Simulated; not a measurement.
Consider GdMg3, space group Fm-3m.

```xyz
8
Lattice="0.0000 3.6550 3.6550 3.6550 0.0000 3.6550 7.3100 7.3100 0.0000" Properties=species:S:1:pos:R:3 pbc="T T T"
Gd    0.0000    0.0000    0.0000
Gd    3.6550    3.6550    0.0000
Mg    3.6550    3.6550    3.6550
Mg    7.3100    7.3100    3.6550
Mg    1.8275    1.8275    1.8275
Mg    5.4825    5.4825    1.8275
Mg    5.4825    5.4825    5.4825
Mg    9.1375    9.1375    5.4825
```

Level of theory: PBE with U = 6 eV on Gd f; plane-wave spin-polarised DFT, collinear, default PAW files, self-consistent single point. Settings: cutoff 420 eV, 10×10×5 k-mesh, Fermi-Dirac occupations, smearing width 0.1 eV, initial order antiferro q=(0,0,1/2) +-, supercell matrix ([1, 0, 0], [0, 1, 0], [0, 0, 2]), starting moments 7 -7 0 0 0 0 0 0 μB. Functional: PBE with U = 6 eV on Gd f. The cell is a database entry; whether it is the phase that this substance takes at low temperature was not checked, so the results belong to this structure alone. The 4f shell is half filled, so it carries no orbital moment to first order.

Q: What does the calculation give for the site moment?

By Hund's rule a half-filled 4f shell holds seven parallel spins, so Gd carries about 7 μB. Opposed moments of equal size cancel, so the cell has no net moment. Symmetry leaves 3 kinds of site among the 8 atoms, and equivalent atoms carry values of equal size. Of the site moment by atom, the largest in size is 7.30 μB, on Gd1.

Site moment by atom:

```csv
atom,site moment (μB)
Gd1,7.30
Gd2,-7.30
Mg3,0.00
Mg4,0.00
Mg5,0.01
Mg6,-0.01
Mg7,-0.01
Mg8,0.01
```

The run (SCF, PBE+U, spin-polarised, GdMg3, 8 atoms, k-mesh 10×10×5, cutoff 420 eV) took 39 s on 2 threads of Arm Neoverse V2, shared host.

[Logs and program files are shortened in this print: banners, set-up blocks, solver, clock and traceback lines can be left out without a mark of their own.]

[Logs are printed without paths, hosts, clocks, repeated set-up lines and the standing remarks that a program may print on its own settings, such as how far it seeks lower states.]

[Hosts, paths, dates, database ids (printed as entryN), source tags and the programs' standing remarks are cut or masked in the printed files.]

[Where a cell is said to come from a database of computed structures, the database is the Materials Project.]
